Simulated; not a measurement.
**Collinear magnetic orders of GdIn**

A self-consistent run ends on one state, which hangs on the start. Several orders of GdIn are therefore started and their energies compared.

Method: PBEsol with U = 6 eV on Gd f; plane-wave spin-polarised DFT, collinear, default PAW files, self-consistent single point.

## (1) Starting point

Symmetry: P4/mmm, No. 123, tetragonal system. The conventional cell has a = 3.830 Å, b = 3.830 Å, c = 3.640 Å, α = 90.00°, β = 90.00°, γ = 90.00°. Nearest to Gd lie 8 In at 3.26 Å and 2 Gd at 3.64 Å. Nearest to In lie 8 Gd at 3.26 Å and 2 In at 3.64 Å. Farther neighbours are not listed.

## (2) Start 1: ferro +

The first start has every moment pointing the same way.

input.yaml

```yaml
crystal:
  lattice:
    - [3.83, 0.0, 0.0]
    - [0.0, 3.83, 0.0]
    - [0.0, 0.0, 3.64]
  atoms:
    - { symbol: Gd, position: [0.0, 0.0, 0.0], spin: 7.0 }
    - { symbol: In, position: [0.5, 0.5, 0.5] }
magnetization:
  spin_polarized: true
kpoints:
  mp_grid: { grid: [10, 10, 12] }
hamiltonian:
  xc: pbesol
  hubbard:
    sites: [{ species: Gd, l: f, u_eff: 6.0 }]
    projectors: ortho-atomic
scf:
  occupations: { method: fermi_dirac, width: 0.1 }
  lower_state_search: "off"
checkpoint:
  write: ground.run
  compress: false
  write_wavefunctions: false
  write_every: 100000
output:
  write_density: true
  write_potential: true
  elf: true
  volumetric_format: npy
```

Run with:

```console
> dft run input.yaml --threads 4 --pin off --max-ram 8192MiB --backend cpu --events-out ev --progress --plain --runs-dir out
```

Planned after this: start 2: antiferro q=(1/2,1/2,1/2) +−; run 3 (antiferro q=(1/2,1/2,0) +−); run 4 (antiferro q=(0,1/2,0) +−); start 5: antiferro q=(0,0,1/2) +−; ranking; do the couplings give these energies?. Settings of the main run: cutoff 420 eV, 10×10×12 k-mesh, Fermi-Dirac occupations, smearing width 0.1 eV, search for lower states off, start orbitals atoms, PAW set soft 2.

What does the calculation give for the largest site moment in that state?

Of the runs that finished, the antiferromagnetic state from the start «antiferro q=(0,1/2,0) +−» lies lowest, with moments up to 7.29 μB, 9.5 meV a magnetic atom below the next, another antiferromagnetic state. The moments on Gd change by no more than 2 % between the orders, so they keep their size. The couplings rank the orders as the self-consistent runs do; the largest miss is 3.62 meV, on an order at 38.6 meV.

| Quantity | Value |
| --- | --- |
| lowest state found | antiferromagnetic (started as antiferro q=(0,1/2,0) +−) |
| largest site moment in that state | 7.29 μB |
| net moment a cell in that state | 0 μB |
| next state | antiferromagnetic, 9.46 meV a magnetic atom higher |

Measured cost of this study's runs, whether or not they are used above (PBEsol+U, spin-polarised, GdIn, cutoff 420 eV), all on 4 threads of Arm Neoverse V1, shared host:

| run | atoms | k-mesh | wall time |
| --- | --- | --- | --- |
| SCF | 2 | 10×10×12 | 16 s |
| SCF | 4 | 11×11×11 | 15 s |
| SCF | 4 | 5×10×12 | 12 s |
| SCF | 4 | 10×5×12 | 18 s |
| SCF | 4 | 10×10×6 | 11 s |
| SCF, exchange couplings and bands, from a saved state | 4 | 10×5×12 | 27 min |

Each time is that of one step. Some steps read the files of earlier runs, which need not all be listed here.

[Logs and program files are shortened in this print: banners, set-up blocks, solver, clock and traceback lines can be left out without a mark of their own.]

[Logs are printed without paths, hosts, clocks, repeated set-up lines and the standing remarks that a program may print on its own settings, such as how far it seeks lower states.]

[Hosts, paths, dates, database ids (printed as entryN), source tags and the programs' standing remarks are cut or masked in the printed files.]

[Where a cell is said to come from a database of computed structures, the database is the Materials Project.]
